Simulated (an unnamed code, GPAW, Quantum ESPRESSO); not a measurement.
# Simulated XPS, UPS and emission spectra of NaScSe2, part 2 of 9

Wanted: projected DOS of NaScSe2, weighted into photoemission and X-ray emission spectra, at several levels of theory.

unnamed code, Quantum ESPRESSO 7.5 and GPAW 26.7.0; DFT, PBE, plane-wave PAW, default files, scalar-relativistic (the session's first sound run).

So far. Step 2 (Self-consistent run, DOS and bands): At this level the gap is 1.27 eV on the path.

## 3. With spin–orbit coupling

This step: DFT, PBE, plane-wave PAW, default files, with spin-orbit coupling (unnamed code).

Spin–orbit coupling splits and shifts levels of heavy atoms, so the bands are solved again with spinors.

Input file input.yaml:

```yaml
crystal:
  lattice:
    - [1.9595499654, 1.1313467, 6.90267]
    - [-1.9595499654, 1.1313467, 6.90267]
    - [0.0, -2.2626934, 6.90267]
  atoms:
    - { symbol: Se, position: [0.76042, 0.76042, 0.76042] }
    - { symbol: Se, position: [0.23958, 0.23958, 0.23958] }
    - { symbol: Sc, position: [0.5, 0.5, 0.5] }
    - { symbol: Na, position: [0.0, 0.0, 0.0] }
kpoints:
  mp_grid: { grid: [8, 8, 8] }
  band_path:
    path:
      - [[0.0, 0.0, 0.0], [0.5, 0.5, 0.5], [0.815425, 0.184575, 0.5]]
      - [[0.5, -0.184575, 0.184575], [0.5, 0.0, 0.0], [0.0, 0.0, 0.0], [0.342288, -0.342288, 0.0]]
      - [[0.657712, 0.0, 0.342288], [0.5, 0.0, 0.5], [0.0, 0.0, 0.0]]
    npoints: 12
scf:
  occupations: { method: fermi_dirac, width: 0.02 }
  n_extra_bands: 24
hamiltonian:
  xc: pbe
  pseudopotentials: { kind: paw_fr }
output:
  forces: true
  stress: true
  dos:
    projected: true
    de: 0.05
    e_range: [-28, 12]
    nscf_kmesh: { grid: [14, 14, 14] }
    method: { smearing: { sigma: 0.08, scheme: gaussian } }
  fatbands: true
magnetization:
  noncollinear: true
  spin_orbit: true
```

Launch:

```console
> dft run input.yaml --threads 2 --pin off --max-ram 6144MiB --backend cpu --events-out ev --progress --plain --runs-dir out
```

Numbers of over 12 decimals in the logs are rounded to 6 here.

What it wrote:

```text
[...]
non-collinear run that drives no moment, with spin-orbit: no starting moment large enough to seed its density (crystal.atoms[].spin), no starting occupations that ask for one, no magnetisation constraint and no magnetic field, so the semilocal B_xc is pinned to zero
Crystal: 4 atoms, lattice volume = 91.816 Å³
Basis set: ecut = 420 eV, 1799 PW (Γ), FFT grids on a1−a3, a2−a3, a3, exchange–correlation on 54×54×100 points (8 copies of the dense FFT grid, shifted against one another)
Bands: 76, of which v1, the nominal top of the filled ones, is band 52 counted from 1 (51 counted from 0)
Symmetry: 12 space group operations + 12 with time reversal
[...]
k-points: 65 of 512
Projection manifold: j_resolved (fully-relativistic pseudo-atomic orbitals)
[...]
SCF iter   1: F=—  HF=-14568.242545 eV  |F-HF|=—  |Δ(HF+E_count)|=         —  Δρ=6.04e-2  dr2=4.06e0  dr2_m=0.00e0 (ungated)  ethr=3.10e-3  |M|=0.00e0 ∫|m|=0.00e0 μB  |m|>n=0.0e0 m-floor=0.0e0 τ_xc=0.0e0  β_m=0.30  ⟨swp⟩=6.1  Hψ=10635  notcnv=0  defer=570
[...]
spin=Noncollinear: Resta preconditioning applied to the charge; magnetization (m_x, m_y, m_z) channels mix plain (no charge-response kernel on spin).
SCF iter   2: F=—  HF=-14567.432064 eV  |F-HF|=—  |Δ(HF+E_count)|=   8.10e-1  Δρ=3.11e-2  dr2=7.58e-1  dr2_m=0.00e0 (ungated)  ethr=3.10e-3  |M|=0.00e0 ∫|m|=0.00e0 μB  |m|>n=0.0e0 m-floor=0.0e0 τ_xc=0.0e0  β_m=0.37  ⟨swp⟩=2.6  Hψ=4086  notcnv=0  defer=1046
[...]
SCF iter   9: F=-14567.142965 eV  HF=-14567.142965 eV  |F-HF|=2.90e-9  |Δ(HF+E_count)|=   9.74e-7  Δρ=6.02e-6  dr2=5.78e-8  dr2_m=0.00e0 (ungated)  ethr=1.92e-10  |M|=0.00e0 ∫|m|=0.00e0 μB  |m|>n=0.0e0 m-floor=0.0e0 τ_xc=0.0e0  ⟨swp⟩=10.7  Hψ=12390  notcnv=0
SCF 1 converged in 9 iterations: F = -14567.142965 eV  dr2 = 5.78e-8
[...]
NSCF: frozen V_eff on 87 k-points
[...]
SCF converged after 9 iterations
Magnetization: |M| = 0.0000 μB,  M = (+0.0000, +0.0000, +0.0000) μB
Absolute magnetization: 0.0000 μB (∫|m|)
  site 0: m = (+0.0000, +0.0000, +0.0000) μB, |m| = 0.0000 μB  (R = 1.12 Å)
  site 1: m = (+0.0000, +0.0000, +0.0000) μB, |m| = 0.0000 μB  (R = 1.12 Å)
  site 2: m = (+0.0000, +0.0000, +0.0000) μB, |m| = 0.0000 μB  (R = 1.12 Å)
  site 3: m = (+0.0000, +0.0000, +0.0000) μB, |m| = 0.0000 μB  (R = 1.23 Å)
Free energy (F): -14567.142965 eV
[...]
Internal energy: -14567.142965 eV  (E = F + TS)
E sigma→0 (E₀):  -14567.142965 eV
Fermi energy:    7.943181 eV
[...]
--- Forces (eV/Å), atoms counted from 1 ---
  atom   1  Se    -0.00000000     0.00000000    -0.06278361
  atom   2  Se     0.00000000    -0.00000000     0.06278361
  atom   3  Sc     0.00000000     0.00000000    -0.00000000
  atom   4  Na     0.00000000     0.00000000     0.00000000
  max |Σ_I F_I| component: 1.39e-17 eV/Å
--- Stress (GPa, compression-positive) ---
        0.994227       0.000000      -0.000000
        0.000000       0.994227       0.000000
       -0.000000       0.000000       1.039211
  P = ⅓ Tr σ = 1.0092 GPa (10.092 kbar)
--- Band table (eV; the first three rows and the last of 65) ---
  k-point 0: bands = [... 48 lower, 7.1912, 7.1912, 7.3856, 7.3856, 9.1758, 9.1758, 9.1766, 9.1766, ... 20 higher]
  k-point 1: bands = [... 48 lower, 6.8377, 6.8377, 7.0465, 7.0465, 9.1768, 9.1768, 9.4533, 9.4533, ... 20 higher]
  k-point 2: bands = [... 48 lower, 6.4083, 6.4083, 6.6389, 6.6389, 9.0006, 9.0006, 9.8263, 9.8263, ... 20 higher]
  k-point 64: bands = [... 48 lower, 7.0072, 7.0072, 7.2847, 7.2847, 9.1846, 9.1846, 9.1856, 9.1856, ... 20 higher]
```

It took 7.7 min on 2 threads of Arm Neoverse V1, shared host; peak memory 1.9 GiB; 15 min of CPU time.

This step gave:

| Quantity | Value |
| --- | --- |
| free energy | -14567.1430 eV |
| Fermi energy | 7.943 eV |
| pressure | 1.009 GPa |
| gap on the k-mesh | 1.126 eV |
| gap on the path | 1.126 eV |
| least direct gap on the path | 1.790 eV |

The electronic bands at the labelled points (eV, zero at the valence-band maximum; v1 is the highest filled band, c1 the lowest empty one):

| point | v4 | v3 | v2 | v1 | c1 | c2 | c3 | c4 |
| --- | --- | --- | --- | --- | --- | --- | --- | --- |
| Γ | -0.19 | -0.19 | 0.00 | 0.00 | 1.79 | 1.79 | 1.79 | 1.79 |
| halfway | -0.32 | -0.32 | -0.05 | -0.05 | 1.79 | 1.79 | 1.80 | 1.80 |
| T | -0.38 | -0.38 | -0.10 | -0.10 | 1.80 | 1.80 | 1.80 | 1.80 |
| halfway | -1.44 | -1.44 | -1.00 | -1.00 | 1.92 | 1.92 | 1.95 | 1.95 |
| H2 | -1.84 | -1.84 | -1.71 | -1.71 | 2.09 | 2.09 | 2.46 | 2.46 |
| jump to H0 | -1.84 | -1.84 | -1.71 | -1.71 | 2.09 | 2.09 | 2.46 | 2.46 |
| halfway | -1.93 | -1.93 | -1.84 | -1.84 | 1.94 | 1.94 | 2.61 | 2.61 |
| L | -1.85 | -1.85 | -1.29 | -1.29 | 1.40 | 1.40 | 2.63 | 2.63 |
| halfway | -0.98 | -0.98 | -0.75 | -0.75 | 1.61 | 1.61 | 2.44 | 2.44 |
| Γ | -0.19 | -0.19 | 0.00 | 0.00 | 1.79 | 1.79 | 1.79 | 1.79 |
| halfway | -1.39 | -1.39 | -0.94 | -0.94 | 1.96 | 1.96 | 2.29 | 2.29 |
| S0 | -1.86 | -1.86 | -1.74 | -1.74 | 2.10 | 2.10 | 2.51 | 2.51 |
| jump to S2 | -1.86 | -1.86 | -1.74 | -1.74 | 2.10 | 2.10 | 2.51 | 2.51 |
| halfway | -1.75 | -1.75 | -1.56 | -1.56 | 1.58 | 1.58 | 2.57 | 2.57 |
| F | -1.67 | -1.67 | -1.36 | -1.36 | 1.13 | 1.13 | 2.63 | 2.63 |
| halfway | -0.98 | -0.98 | -0.78 | -0.78 | 1.62 | 1.62 | 2.38 | 2.38 |
| Γ | -0.19 | -0.19 | 0.00 | 0.00 | 1.79 | 1.79 | 1.79 | 1.79 |

Of the projections kept (Se s, Se p, Sc s, Sc d, Na s, not projected), the largest for each band there; the rest of the weight can lie on other orbitals:

| point | v4 | v3 | v2 | v1 | c1 | c2 | c3 | c4 |
| --- | --- | --- | --- | --- | --- | --- | --- | --- |
| Γ | Se p 0.99 | Se p 0.99 | Se p 0.99 | Se p 0.99 | Sc d 0.98 | Sc d 0.98 | Sc d 0.98 | Sc d 0.98 |
| T | Se p 0.99 | Se p 0.99 | Se p 0.99 | Se p 0.99 | Sc d 0.98 | Sc d 0.98 | Sc d 0.98 | Sc d 0.98 |
| H2 | Se p 0.81 | Se p 0.81 | Se p 0.86 | Se p 0.86 | Sc d 0.92 | Sc d 0.92 | Sc d 0.83 | Sc d 0.83 |
| H0 | Se p 0.81 | Se p 0.81 | Se p 0.86 | Se p 0.86 | Sc d 0.92 | Sc d 0.92 | Sc d 0.83 | Sc d 0.83 |
| L | Se p 0.69 | Se p 0.69 | Se p 0.98 | Se p 0.98 | Sc d 0.85 | Sc d 0.85 | Sc d 1.00 | Sc d 1.00 |
| Γ | Se p 0.99 | Se p 0.99 | Se p 0.99 | Se p 0.99 | Sc d 0.98 | Sc d 0.98 | Sc d 0.98 | Sc d 0.98 |

The DOS has structure finer than the step of the table below, so its rows give means over 2 eV, whole bins alone (the curve runs from -25.2 to 8.38 eV). Peaks (eV: height): total -23.3: 24.8, -11.8: 12.9, -1.8: 9.45, 2.7: 8.88; Se 4p -3.3: 5.18, -1.8: 7.13, 3.8: 1.23; Se 4s -11.8: 11.8; Sc 3d -1.8: 2.13, 1.9: 3.47, 2.7: 8.08, 3.8: 3.42; Sc 4s -3.6: 0.281, 6.3: 0.305, 7.0: 0.277, 8.0: 0.339.

* holds the states left over by the projection beside any projected weight of its own, shared among the starred shells. DOS against E, zero at the valence-band maximum; means over each step; 7 of 9 lines; values in states/eV/cell:

| E (eV) | total | Se 4p | Se 4s | Sc 3d | Sc 4s | Na 3s | Sc 4p* |
| --- | --- | --- | --- | --- | --- | --- | --- |
| -24 | 3.00 | 0.00358 | 6.7e-4 | 1.9e-4 | 3.4e-4 | 5.9e-4 | 1.2e-5 |
| -22 | 0 | 0 | 0 | 0 | 0 | 0 | 0 |
| -20 | 0 | 0 | 0 | 0 | 0 | 0 | 0 |
| -18 | 0 | 0 | 0 | 0 | 0 | 0 | 0 |
| -16 | 0 | 0 | 0 | 0 | 0 | 0 | 0 |
| -14 | 0 | 0 | 0 | 0 | 1.2e-6 | 6.2e-7 | 0 |
| -12 | 2.00 | 0.00866 | 1.73 | 0.0801 | 0.107 | 0.0640 | 0.00811 |
| -10 | 0 | 0 | 0 | 0 | 0 | 0 | 0 |
| -8 | 0 | 0 | 0 | 0 | 0 | 0 | 0 |
| -6 | 0 | 0 | 0 | 0 | 0 | 0 | 0 |
| -4 | 1.77 | 1.38 | 0.0278 | 0.167 | 0.113 | 0.0640 | 0.0117 |
| -2 | 3.76 | 3.05 | 0.0247 | 0.562 | 0.0280 | 0.0377 | 0.0301 |
| 0 | 0.478 | 0.434 | 0.00172 | 0.0317 | 0.00129 | 0.00266 | 0.00373 |
| 2 | 3.07 | 0.226 | 0.0205 | 2.67 | 0.0325 | 0.0606 | 0.0317 |
| 4 | 2.22 | 0.418 | 0.101 | 1.27 | 0.0449 | 0.187 | 0.0990 |
| 6 | 2.30 | 0.186 | 0.0506 | 0.0990 | 0.235 | 0.352 | 0.690 |

The two runs compared:

| quantity | this run | base run | difference |
| --- | --- | --- | --- |
| gap on the path (eV) | 1.1262 | 1.2695 | -0.143 |
| least direct gap on the path (eV) | 1.7902 | 1.9339 | -0.144 |
| gap on the k-mesh (eV) | 1.1262 | 1.2695 | -0.143 |

The two runs differ clearly in the gap on the k-mesh: 1.13 eV against 1.27 eV.

## 4. With LDA

This step: DFT, LDA, plane-wave PAW, default files, scalar-relativistic (unnamed code).

The run is repeated with LDA on the same cell, to see how much the levels hang on the functional.

Changes to input.yaml since step 3:

```diff
@@ -20,6 +20,6 @@
   occupations: { method: fermi_dirac, width: 0.02 }
-  n_extra_bands: 24
+  n_extra_bands: 12
 hamiltonian:
-  xc: pbe
-  pseudopotentials: { kind: paw_fr }
+  xc: lda
+  pseudopotentials: { kind: paw }
 output:
@@ -32,6 +32,2 @@
     nscf_kmesh: { grid: [14, 14, 14] }
-    method: { smearing: { sigma: 0.08, scheme: gaussian } }
   fatbands: true
-magnetization:
-  noncollinear: true
-  spin_orbit: true
```

What it wrote:

```text
[...]
Crystal: 4 atoms, lattice volume = 91.816 Å³
Basis set: ecut = 420 eV, 1799 PW (Γ), FFT grids on a1−a3, a2−a3, a3
Bands: 38, of which v1, the nominal top of the filled ones, is band 26 counted from 1 (25 counted from 0)
Symmetry: 12 space group operations
[...]
k-points: 65 of 512
[...]
SCF iter   1: F=—  HF=-14328.578894 eV  |F-HF|=—  |Δ(HF+E_count)|=         —  Δρ=5.52e-3  dr2=1.29e-2  ethr=1.77e-3  ⟨swp⟩=5.9  Hψ=9479  notcnv=0  defer=13
[...]
SCF iter   7: F=-14328.573541 eV  HF=-14328.573541 eV  |F-HF|=1.04e-9  |Δ(HF+E_count)|=   1.02e-7  Δρ=4.80e-6  dr2=2.18e-8  ethr=1.92e-10  ⟨swp⟩=7.7  Hψ=10828  notcnv=0
SCF 1 converged in 7 iterations: F = -14328.573541 eV  dr2 = 2.18e-8
[...]
SCF converged after 7 iterations
Free energy (F): -14328.573541 eV
[...]
Internal energy: -14328.573541 eV  (E = F + TS)
E sigma→0 (E₀):  -14328.573541 eV
Fermi energy:    7.547041 eV
[...]
--- Forces (eV/Å), atoms counted from 1 ---
  atom   1  Se    -0.00000000    -0.00000000     0.20643343
  atom   2  Se     0.00000000     0.00000000    -0.20643343
  atom   3  Sc     0.00000000     0.00000000     0.00000000
  atom   4  Na    -0.00000000     0.00000000    -0.00000000
  max |Σ_I F_I| component: 6.71e-29 eV/Å
--- Stress (GPa, compression-positive) ---
       -3.502706       0.000000      -0.000000
        0.000000      -3.502706       0.000000
       -0.000000       0.000000      -3.247646
  P = ⅓ Tr σ = -3.4177 GPa (-34.177 kbar)
--- Band table (eV; the first three rows and the last of 65) ---
  k-point 0: bands = [... 22 lower, 5.2112, 6.5207, 6.9706, 6.9706, 8.7894, 8.7894, 8.9938, 10.1573, ... 8 higher]
  k-point 1: bands = [... 22 lower, 5.2321, 6.0432, 6.6084, 6.6709, 8.7891, 9.0733, 9.1279, 10.2940, ... 8 higher]
  k-point 2: bands = [... 22 lower, 4.6746, 5.2649, 6.1891, 6.2846, 8.6106, 9.4459, 9.4672, 10.2008, ... 8 higher]
  k-point 64: bands = [... 22 lower, 5.2512, 5.2512, 6.8704, 6.8704, 8.7991, 8.7991, 9.1608, 10.9922, ... 8 higher]
```

Elapsed: 29 s, on 2 threads; peak memory 0.71 GiB.

Numbers from this step:

* free energy: -14328.5735 eV
* Fermi energy: 7.547 eV
* pressure: -3.418 GPa
* gap on the k-mesh: 1.150 eV
* share of occupied states in no projected shell: 0.0054 of the occupied states in the window
* gap on the path: 1.150 eV
* least direct gap on the path: 1.819 eV

Electronic bands along the path, in eV, zero at the valence-band maximum; v1 is the highest filled band, c1 the lowest empty one:

| point | v4 | v3 | v2 | v1 | c1 | c2 | c3 | c4 |
| --- | --- | --- | --- | --- | --- | --- | --- | --- |
| Γ | -1.76 | -0.45 | 0.00 | 0.00 | 1.82 | 1.82 | 2.02 | 3.19 |
| halfway | -1.74 | -1.24 | -0.05 | -0.05 | 1.82 | 1.82 | 2.17 | 3.96 |
| T | -1.72 | -1.72 | -0.10 | -0.10 | 1.83 | 1.83 | 2.19 | 4.02 |
| halfway | -2.00 | -1.76 | -1.32 | -0.89 | 1.95 | 1.97 | 2.82 | 3.20 |
| H2 | -2.90 | -2.21 | -1.72 | -1.59 | 2.11 | 2.48 | 2.65 | 3.52 |
| jump to H0 | -2.90 | -2.21 | -1.72 | -1.59 | 2.11 | 2.48 | 2.65 | 3.52 |
| halfway | -2.46 | -1.97 | -1.81 | -1.75 | 1.97 | 2.64 | 2.67 | 3.31 |
| L | -2.26 | -1.80 | -1.74 | -1.17 | 1.43 | 2.66 | 2.78 | 3.86 |
| halfway | -2.30 | -1.71 | -0.78 | -0.69 | 1.64 | 2.48 | 2.50 | 3.23 |
| Γ | -1.76 | -0.45 | 0.00 | 0.00 | 1.82 | 1.82 | 2.02 | 3.19 |
| halfway | -2.63 | -1.85 | -1.25 | -0.83 | 1.98 | 2.33 | 2.67 | 3.08 |
| S0 | -3.07 | -2.20 | -1.74 | -1.62 | 2.12 | 2.54 | 2.61 | 3.48 |
| jump to S2 | -3.07 | -2.20 | -1.74 | -1.62 | 2.12 | 2.54 | 2.61 | 3.48 |
| halfway | -2.10 | -1.97 | -1.61 | -1.45 | 1.61 | 2.60 | 2.68 | 3.64 |
| F | -1.69 | -1.67 | -1.49 | -1.27 | 1.15 | 2.66 | 2.79 | 4.11 |
| halfway | -2.22 | -1.70 | -0.78 | -0.72 | 1.65 | 2.39 | 2.45 | 3.56 |
| Γ | -1.76 | -0.45 | 0.00 | 0.00 | 1.82 | 1.82 | 2.02 | 3.19 |

Of the projections kept (Se s, Se p, Sc s, Sc d, Na s, not projected), the largest for each band there; the rest of the weight can lie on other orbitals:

| point | v4 | v3 | v2 | v1 | c1 | c2 | c3 | c4 |
| --- | --- | --- | --- | --- | --- | --- | --- | --- |
| Γ | Se p 0.63 | Se p 0.99 | Se p 0.99 | Se p 0.99 | Sc d 0.98 | Sc d 0.98 | Sc d 0.81 | Na s 0.41 |
| T | Se p 0.62 | Se p 0.62 | Se p 0.99 | Se p 0.99 | Sc d 0.98 | Sc d 0.98 | Sc d 0.76 | Sc d 0.60 |
| H2 | Se p 0.82 | Se p 0.90 | Se p 0.81 | Se p 0.86 | Sc d 0.92 | Sc d 0.83 | Sc d 0.88 | Sc d 0.63 |
| H0 | Se p 0.82 | Se p 0.90 | Se p 0.81 | Se p 0.86 | Sc d 0.92 | Sc d 0.83 | Sc d 0.88 | Sc d 0.63 |
| L | Se p 0.75 | Se p 0.94 | Se p 0.69 | Se p 0.98 | Sc d 0.85 | Sc d 1.00 | Sc d 0.90 | Sc d 0.66 |
| Γ | Se p 0.63 | Se p 0.99 | Se p 0.99 | Se p 0.99 | Sc d 0.98 | Sc d 0.98 | Sc d 0.81 | Na s 0.41 |

The DOS has structure finer than the step of the table below, so its rows give means over 1 eV, whole bins alone (the curve runs from -24.7 to 8.40 eV). Peaks (eV: height): total -23.2: 60, -11.7: 15.4, -1.7: 10.7, 2.7: 10.1; Se 4p -3.2: 5.42, -1.7: 7.97, 3.8: 1.34; Se 4s -11.7: 14.2; Sc 3d -1.7: 2.58, 1.9: 3.91, 2.7: 9.21, 3.8: 3.69; Sc 4s -3.5: 0.328, 6.0: 0.324, 7.0: 0.298, 8.0: 0.383.

* holds the states left over by the projection beside any projected weight of its own, shared among the starred shells. DOS against E, zero at the valence-band maximum; means over each step; 7 of 9 lines; values in states/eV/cell:

| E (eV) | total | Se 4p | Se 4s | Sc 3d | Sc 4s | Na 3s | Sc 4p* |
| --- | --- | --- | --- | --- | --- | --- | --- |
| -24 | 0 | 0 | 0 | 0 | 0 | 0 | 0 |
| -23 | 6.00 | 0.00750 | 0.00140 | 3.9e-4 | 7.1e-4 | 0.00124 | 2.7e-5 |
| -22 | 0 | 0 | 0 | 0 | 0 | 0 | 0 |
| -21 | 0 | 0 | 0 | 0 | 0 | 0 | 0 |
| -20 | 0 | 0 | 0 | 0 | 0 | 0 | 0 |
| -19 | 0 | 0 | 0 | 0 | 0 | 0 | 0 |
| -18 | 0 | 0 | 0 | 0 | 0 | 0 | 0 |
| -17 | 0 | 0 | 0 | 0 | 0 | 0 | 0 |
| -16 | 0 | 0 | 0 | 0 | 0 | 0 | 0 |
| -15 | 0 | 0 | 0 | 0 | 0 | 0 | 0 |
| -14 | 0 | 0 | 0 | 0 | 0 | 0 | 0 |
| -13 | 0.122 | 6.5e-4 | 0.0818 | 1.3e-4 | 0.0290 | 0.0104 | 1.3e-4 |
| -12 | 3.88 | 0.0163 | 3.38 | 0.158 | 0.183 | 0.117 | 0.0166 |
| -11 | 0 | 0 | 0 | 0 | 0 | 0 | 0 |
| -10 | 0 | 0 | 0 | 0 | 0 | 0 | 0 |
| -9 | 0 | 0 | 0 | 0 | 0 | 0 | 0 |
| -8 | 0 | 0 | 0 | 0 | 0 | 0 | 0 |
| -7 | 0 | 0 | 0 | 0 | 0 | 0 | 0 |
| -6 | 0 | 0 | 0 | 0 | 0 | 0 | 0 |
| -5 | 0 | 0 | 0 | 0 | 0 | 0 | 0 |
| -4 | 1.09 | 0.785 | 0.0145 | 0.124 | 0.118 | 0.0464 | 0.00264 |
| -3 | 3.14 | 2.49 | 0.0503 | 0.319 | 0.128 | 0.113 | 0.0279 |
| -2 | 4.67 | 3.65 | 0.0276 | 0.861 | 0.0343 | 0.0398 | 0.0351 |
| -1 | 2.79 | 2.46 | 0.0173 | 0.227 | 0.0109 | 0.0204 | 0.0274 |
| 0 | 0.306 | 0.285 | 7.0e-4 | 0.0163 | 8.0e-4 | 4.7e-4 | 0.00202 |
| 1 | 0.333 | 0.0270 | 0.00158 | 0.277 | 0.00516 | 0.00719 | 0.00741 |
| 2 | 3.16 | 0.271 | 0.0174 | 2.70 | 0.0277 | 0.0727 | 0.0401 |
| 3 | 3.85 | 0.346 | 0.0893 | 3.09 | 0.0397 | 0.188 | 0.0466 |
| 4 | 2.78 | 0.606 | 0.110 | 1.71 | 0.0281 | 0.111 | 0.108 |
| 5 | 1.41 | 0.158 | 0.0594 | 0.115 | 0.154 | 0.390 | 0.267 |
| 6 | 2.34 | 0.215 | 0.0508 | 0.105 | 0.271 | 0.339 | 0.678 |
| 7 | 2.61 | 0.151 | 0.0234 | 0.0921 | 0.216 | 0.187 | 0.973 |

Simulated valence spectra by photon energy, shown to 13 eV, since a deeper line would dwarf them at some energies; the 100 % can be that line's tail at the edge; this run's widths, added to any smearing of the DOS itself: Gaussian 0.15 eV, Lorentzian 0.05 eV plus 0.08 an eV of depth. The intensity by binding energy, zero at the valence-band maximum; values in % of the maximum within 13 eV:

| binding energy (eV) | 21.2 eV | 100 eV | 1486.7 eV | 2150 eV | 9251.7 eV |
| --- | --- | --- | --- | --- | --- |
| -1 | 0.676 | 1.01 | 0.905 | 0.915 | 0.579 |
| 0 | 3.34 | 2.58 | 4.18 | 4.21 | 2.31 |
| 1 | 43.2 | 27.8 | 51.8 | 52.0 | 27.4 |
| 2 | 66.0 | 62.1 | 68.6 | 68.7 | 36.2 |
| 3 | 36.8 | 27.9 | 44.0 | 44.4 | 24.7 |
| 4 | 13.9 | 12.1 | 16.6 | 16.8 | 9.55 |
| 5 | 1.45 | 2.08 | 2.12 | 2.18 | 1.53 |
| 6 | 0.594 | 1.56 | 1.26 | 1.33 | 1.20 |
| 7 | 0.333 | 1.56 | 1.19 | 1.30 | 1.40 |
| 8 | 0.215 | 1.80 | 1.49 | 1.67 | 2.00 |
| 9 | 0.151 | 2.34 | 2.35 | 2.70 | 3.47 |
| 10 | 0.112 | 3.77 | 5.01 | 5.86 | 7.83 |
| 11 | - | 10.6 | 18.9 | 22.4 | 30.5 |
| 12 | - | 27.9 | 56.1 | 66.4 | 90.9 |

Spectra as before, but with a recipe of its own (widths, and in some runs the light), which changes peak heights and what is resolved: Gaussian 0.15 eV, Lorentzian 0.05 eV plus 0.08 times the binding energy, linear light, analyser at 54.7°, Fermi edge at 77 K; some photon energies differ too.

The two runs compared:

| quantity | this run | base run | difference |
| --- | --- | --- | --- |
| gap on the path (eV) | 1.1498 | 1.2695 | -0.120 |
| least direct gap on the path (eV) | 1.8188 | 1.9339 | -0.115 |
| gap on the k-mesh (eV) | 1.1498 | 1.2695 | -0.120 |

One result that differs is the gap on the k-mesh, 1.15 eV against 1.27 eV.

At this level the gap is 1.15 eV on the path.

(Continued in part 3 of 9.)

[Logs are printed without paths, hosts, clocks, repeated set-up lines and the standing remarks that a program may print on its own settings, such as how far it seeks lower states.]

[Hosts, paths, dates, database ids (printed as entryN), source tags and the programs' standing remarks are cut or masked in the printed files.]

[Maps of the electrostatic potential energy from the unnamed code leave out the sawtooth potential of an applied field or a dipole correction, so their vacuum need not be flat; work functions include it.]

[Peak lists hold at most the 14 tallest peaks of each spectrum; further lines can be left out.]
